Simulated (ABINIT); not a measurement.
# A GW chain in ABINIT: KCl (Pm-3m)

Aim: the G0W0 gap of KCl (Pm-3m) on LDA, step by step.

Calculated with ABINIT 10.8.3; LDA and many-body steps on it, plane waves.

### 1. The starting structure

The structure is cubic, space group Pm-3m (No. 221). The conventional cell has a = 3.839 Å, b = 3.839 Å, c = 3.839 Å, α = 90.00°, β = 90.00°, γ = 90.00°. Nearest to K lie 8 Cl at 3.32 Å. Cl has 8 K at 3.32 Å nearest. Farther neighbours and most contacts between anions are not listed.

The cell and positions are those that the Materials Project relaxed with its own functionals (PBE, PBE+U or r2SCAN), kept fixed. This is not the form that KCl usually takes at ambient conditions.

### 2. Ground state

This step: ABINIT 10.8.3; DFT, LDA, plane waves, norm-conserving pseudopotentials.

The ground-state density comes first.

run.abi

```
acell 3*1.0 Angstrom
rprim 
  3.839196000000 0.000000000000 0.000000000000
  0.000000000000 3.839196000000 0.000000000000
  0.000000000000 0.000000000000 3.839196000000
ntypat 2
znucl 19 17
natom 2
typat 1 2
xred 
  0.000000000000 0.000000000000 0.000000000000
  0.500000000000 0.500000000000 0.500000000000
pp_dirpath "pseudos"
pseudos "K.upf, Cl.upf"
ecut 32
ngkpt 6 6 6
nshiftk 1
shiftk 0 0 0
kptopt 1
chksymbreak 0
nband 13
occopt 1
tolvrs 1e-10
nstep 60
prtwf 0
optforces 0
optstress 0
indata_prefix "in"
outdata_prefix "out"
tmpdata_prefix "tmp"
```

Launch:

```console
$ OMP_NUM_THREADS=1 mpirun -n 4 abinit run.abi > log
```

Numbers of over 12 decimals in the logs are rounded to 6 here.

The program printed:

```text
.Version 10.8.3 of ABINIT. v10.8.2 released Aug 2026.

 Symmetries : space group Pm -3 m (#221); Bravais cP (primitive cubic)
================================================================================
 Values of the parameters that define the memory need of the present run
     intxc =       0    ionmov =       0      iscf =       7    lmnmax =       6
     lnmax =       6     mgfft =      40  mpssoang =       3    mqgrid =    3001
     natom =       2  nloc_mem =       1    nspden =       1   nspinor =       1
    nsppol =       1      nsym =      48    n1xccc =    2501    ntypat =       2
    occopt =       1   xclevel =       1
-    mband =          13        mffmem =           1         mkmem =           5
       mpw =        3328          nfft =       64000          nkpt =          20
================================================================================
  Rough estimation (10% accuracy) of disk space for files :
================================================================================

--------------------------------------------------------------------------------
------------- Echo of variables that govern the present computation ------------
--------------------------------------------------------------------------------
 -outvars: echo values of preprocessed input variables --------
            acell      1.8897261259E+00  1.8897261259E+00  1.8897261259E+00 Bohr

      chksymbreak           0
             ecut      3.20000000E+01 Hartree
-          fftalg         312

              ixc       -1012
              kpt      0.00000000E+00  0.00000000E+00  0.00000000E+00
                       1.66666667E-01  0.00000000E+00  0.00000000E+00
                       3.33333333E-01  0.00000000E+00  0.00000000E+00
                       5.00000000E-01  0.00000000E+00  0.00000000E+00
                       1.66666667E-01  1.66666667E-01  0.00000000E+00
                       3.33333333E-01  1.66666667E-01  0.00000000E+00
                       5.00000000E-01  1.66666667E-01  0.00000000E+00
                       3.33333333E-01  3.33333333E-01  0.00000000E+00
                       5.00000000E-01  3.33333333E-01  0.00000000E+00
   [... 9 further rows ...]
                       5.00000000E-01  5.00000000E-01  3.33333333E-01
                       5.00000000E-01  5.00000000E-01  5.00000000E-01
         kptrlatt        6    0    0      0    6    0      0    0    6
          kptrlen      4.35301739E+01
P           mkmem           5
            natom           2
            nband          13
            ngfft          40      40      40
             nkpt          20
            nstep          60
             nsym          48
           ntypat           2
              occ      2.000000  2.000000  2.000000  2.000000  2.000000  2.000000
                       2.000000  2.000000  0.000000  0.000000  0.000000  0.000000
                       0.000000
        optforces           0
        optstress           0
            prtwf           0
            rprim      3.8391960000E+00  0.0000000000E+00  0.0000000000E+00
[...]
spgroup         221

           tolvrs      1.00000000E-10

             xred      0.0000000000E+00  0.0000000000E+00  0.0000000000E+00
[...]
znucl       19.00000   17.00000

================================================================================

 chkinp: Checking input parameters for consistency.

================================================================================
== DATASET  1 ==================================================================
-   mpi_nproc: 4, omp_nthreads: 1 (-1 if OMP is not activated)

--- !DatasetInfo
iteration_state: {dtset: 1, }
dimensions: {natom: 2, nkpt: 20, mband: 13, nsppol: 1, nspinor: 1, nspden: 1, mpw: 3328, }
cutoff_energies: {ecut:  32.0, pawecutdg:  -1.0, }
electrons: {nelect:   1.60000000E+01, charge:   0.00000000E+00, occopt:   1.00000000E+00, tsmear:   1.00000000E-02, }

 Real(R)+Recip(G) space primitive vectors, cartesian coordinates (Bohr,Bohr^-1):
 R(1)=  7.2550290  0.0000000  0.0000000  G(1)=  0.1378354  0.0000000  0.0000000
 R(2)=  0.0000000  7.2550290  0.0000000  G(2)=  0.0000000  0.1378354  0.0000000
 R(3)=  0.0000000  0.0000000  7.2550290  G(3)=  0.0000000  0.0000000  0.1378354
 Unit cell volume ucvol=  3.8187168E+02 bohr^3
 Angles (23,13,12)=  9.00000000E+01  9.00000000E+01  9.00000000E+01 degrees

 getcut: wavevector=  0.0000  0.0000  0.0000  ngfft=  40  40  40
         ecut(hartree)=     32.000   => boxcut(ratio)=   2.16511

--- Pseudopotential description ------------------------------------------------
- K Generated using ONCVPSP code by D. R. Hamann
- 19.00000   9.00000  180309                  znucl, zion, pspdat
12 -1012 2 -1 2170                            pspcod,pspxc,lmax,lloc,mmax
     nproj     2     2     2
  pspatm : epsatm=    8.21740868
         --- l  ekb(1:nproj) -->
[...]
pspatm: atomic psp has been read  and splines computed

- Cl Generated using ONCVPSP code by D. R. Hamann
- 17.00000   7.00000  180309                  znucl, zion, pspdat
12 -1012 2 -1 1016                            pspcod,pspxc,lmax,lloc,mmax
     nproj     2     2     2
  pspatm : epsatm=    8.88507506
         --- l  ekb(1:nproj) -->
[...]
2   -2.920207   -0.831515
 pspatm: atomic psp has been read  and splines computed

   2.73639740E+02                                ecore*ucvol(ha*bohr**3)
--------------------------------------------------------------------------------

_setup2: Arith. and geom. avg. npw (full set) are    3301.514    3301.483

================================================================================

--- !BeginCycle
iteration_state: {dtset: 1, }
solver: {iscf: 7, nstep: 60, nline: 4, wfoptalg: 0, }
tolerances: {tolvrs: 1.00E-10, }

     iter   Etot(hartree)      deltaE(h)  residm     vres2
 ETOT  1  -46.435594694202    -4.644E+01 5.060E-02 1.031E+02
 ETOT  2  -46.459385487585    -2.379E-02 4.503E-03 4.712E+00
 ETOT  3  -46.460545037067    -1.160E-03 2.289E-03 1.244E+00
 ETOT  4  -46.460658283825    -1.132E-04 1.527E-03 7.786E-03
 ETOT  5  -46.460658688442    -4.046E-07 1.568E-03 4.558E-05
 ETOT  6  -46.460658691367    -2.925E-09 1.418E-03 5.375E-07
 ETOT  7  -46.460658691436    -6.913E-11 1.142E-03 1.012E-08
 ETOT  8  -46.460658691437    -1.428E-12 7.525E-04 1.082E-09
 ETOT  9  -46.460658691437    -2.771E-13 5.037E-04 9.001E-12

 At SCF step    9       vres2   =  9.00E-12 < tolvrs=  1.00E-10 =>converged.

--- !ResultsGS
iteration_state: {dtset: 1, }
comment   : Summary of ground state results
lattice_vectors:
- [  7.2550290,   0.0000000,   0.0000000, ]
- [  0.0000000,   7.2550290,   0.0000000, ]
- [  0.0000000,   0.0000000,   7.2550290, ]
lattice_lengths: [   7.25503,    7.25503,    7.25503, ]
lattice_angles: [ 90.000,  90.000,  90.000, ] # degrees, (23, 13, 12)
lattice_volume:   3.8187168E+02
convergence: {deltae: -2.771E-13, res2:  9.001E-12, residm:  5.037E-04, diffor:  0.000E+00, }
etotal    :  -4.64606587E+01
entropy   :   0.00000000E+00
fermie    :   2.60130862E-02
cartesian_stress_tensor: null
pressure_GPa: null
xred      :
- [  0.0000E+00,   0.0000E+00,   0.0000E+00,  K]
- [  5.0000E-01,   5.0000E-01,   5.0000E-01, Cl]
cartesian_forces: null
force_length_stats: {min: null, max: null, mean: null, }

 Integrated electronic density in atomic spheres:
 ------------------------------------------------
 Atom  Sphere_radius  Integrated_density
    1        2.00000          6.89099632
    2        2.00000          5.01833095
================================================================================

 ----iterations are completed or convergence reached----

 Mean square residual over all n,k,spin=   77.357E-07; max=  50.371E-05
 reduced coordinates (array xred) for    2 atoms
       0.000000000000      0.000000000000      0.000000000000
       0.500000000000      0.500000000000      0.500000000000
 rms dE/dt=  0.0000E+00; max dE/dt=  0.0000E+00; dE/dt below (all hartree)
    1       0.000000000000      0.000000000000      0.000000000000
    2       0.000000000000      0.000000000000      0.000000000000

 cartesian coordinates (angstrom) at end:
    1      0.000000     0.000000     0.000000
    2      1.919598     1.919598     1.919598
 length scales=  1.889726125908  1.889726125908  1.889726125908 bohr
              =  1.000000000000  1.000000000000  1.000000000000 angstroms
 prteigrs : about to open file out_EIG
 Fermi (or HOMO) energy (hartree) =   0.02601   Average Vxc (hartree)=  -0.32109
 Eigenvalues (hartree) for nkpt=  20  k points:
 kpt#   1, nband= 13, wtk=  0.00463, kpt=  0.0000  0.0000  0.0000 (reduced coord)
  -0.99284   -0.43363   -0.38930   -0.38930   -0.38930    0.01825    0.01825    0.01825
   0.18639    0.25542    0.25542    0.40877    0.40877
 prteigrs : prtvol=0 or 1, do not print more k-points.

--- !EnergyTerms
iteration_state     : {dtset: 1, }
comment             : Components of total free energy in Hartree
kinetic             :  1.58091470027538E+01
hartree             :  8.71835385461227E+00
xc                  : -1.06968220018797E+01
Ewald energy        : -3.23839233180863E+01
psp_core            :  7.16575100630617E-01
local_psp           : -3.51720662358452E+01
non_local_psp       :  6.54807690637701E+00
total_energy        : -4.64606586914374E+01
total_energy_eV     : -1.26425892889540E+03
band_energy         : -5.21785848731958E+00

== END DATASET(S) ==============================================================
================================================================================

 -outvars: echo values of variables after computation  --------
           etotal     -4.6460658691E+01
            nband          13
             nkpt          20
          spgroup         221
 [... the other variables as echoed above ...]

 Calculation completed.
```

Run time: 8.5 s. Hardware: 4 MPI ranks of Arm Neoverse V1, shared host; peak memory 0.29 GiB.

Numbers from this step:

```yaml
total_energy: -1264.2589 eV
gap: 4.364 eV
k_of_the_valence_top: 0.5, 0.5, 0
k_of_the_conduction_bottom: 0, 0, 0
least_direct_gap: 4.575 eV
```

The gap is indirect, with the least direct gap 0.21 eV higher.

[end of part 1 of 3]

[Paths, hosts, dates, memory and timing lines, banners, echoed tables and standing remarks are left out of the program output.]

[Logs are printed without paths, hosts, clocks, repeated set-up lines and the standing remarks that a program may print on its own settings, such as how far it seeks lower states.]

[Runs of the session that timed out or met a known fault of the program may be left out.]

[Hosts, paths, dates, database ids (printed as entryN), source tags and the programs' standing remarks are cut or masked in the printed files.]

[G0W0 gaps are taken among the corrected bands and points alone; a level outside them can change the order at an edge.]

[Where the unnamed code stands beside ABINIT at settings called matched, ABINIT's density can come from a denser mesh and the files from another edition; pairs whose starting gaps differed by over 0.03 eV were left out, so agreement reads better than it is.]
